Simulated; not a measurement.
Records of electronic-structure calculations.

### BeS (F-43m): thermal expansion from first principles

It takes space group F-43m (No. 216, cubic). The conventional cell has a = 4.868 Å, b = 4.868 Å, c = 4.868 Å, α = 90.00°, β = 90.00°, γ = 90.00°. Be has 4 S at 2.11 Å nearest. Nearest to S lie 4 Be at 2.11 Å. Farther neighbours and most contacts between anions are not listed.

```xyz
2
Lattice="0.0000 2.4342 2.4342 2.4342 0.0000 2.4342 2.4342 2.4342 0.0000" Properties=species:S:1:pos:R:3 pbc="T T T"
Be    0.0000    0.0000    0.0000
S     1.2171    1.2171    1.2171
```

```yaml
method: DFT r2SCAN, scalar-relativistic, plane waves, PAW
program: unnamed code
settings_of_one_run: cutoff 580 eV, 8×8×8 k-mesh, fixed occupations, highest temperature 800 K, menu sort level, 4×4×4 q-mesh
cost: 4 runs, 11 min in all on 4 threads of Intel Xeon Platinum 8488C (Sapphire Rapids), shared host (the runs of this entry)
notes: The database entry behind the starting cell differs from later determinations by our own check (0.1 to 0.3 % short, probably kX units). The program’s warnings: phonon interpolation lacks quadrupole term and thermal expansion settings.
settings_of_these_figures: r2SCAN, 580 eV, k 8×8×8, q 4×4×4
volume_expansion_coefficient_at_298_k: 19.94 1e-6/K
c_p_at_298_k: 18.25 J/mol-atom/K
entropy_at_298_k: 15.02 J/mol-atom/K
isothermal_bulk_modulus_at_298_k: 93.51 GPa
grueneisen_parameter_at_298_k: 0.9040
volume_at_298_k: 14.61 Å³/atom
principal_linear_expansion_coefficients_at_298_k: 6.648, 6.648, 6.648 1e-6/K
```

Near room temperature BeS expands by 19.9 × 10⁻⁶/K in volume by r2SCAN, with C_P = 18.3 J/(mol K) per mole of atoms and B_T = 93.5 GPa. C_P at room temperature is 73 % of the classical 3R an atom, so the stiffest modes are still partly frozen out.

[Logs are printed without paths, hosts, clocks, repeated set-up lines and the standing remarks that a program may print on its own settings, such as how far it seeks lower states.]

[Hosts, paths, dates, database ids (printed as entryN), source tags and the programs' standing remarks are cut or masked in the printed files.]

[A step with changed settings may run another functional than the one named; its input shows which.]
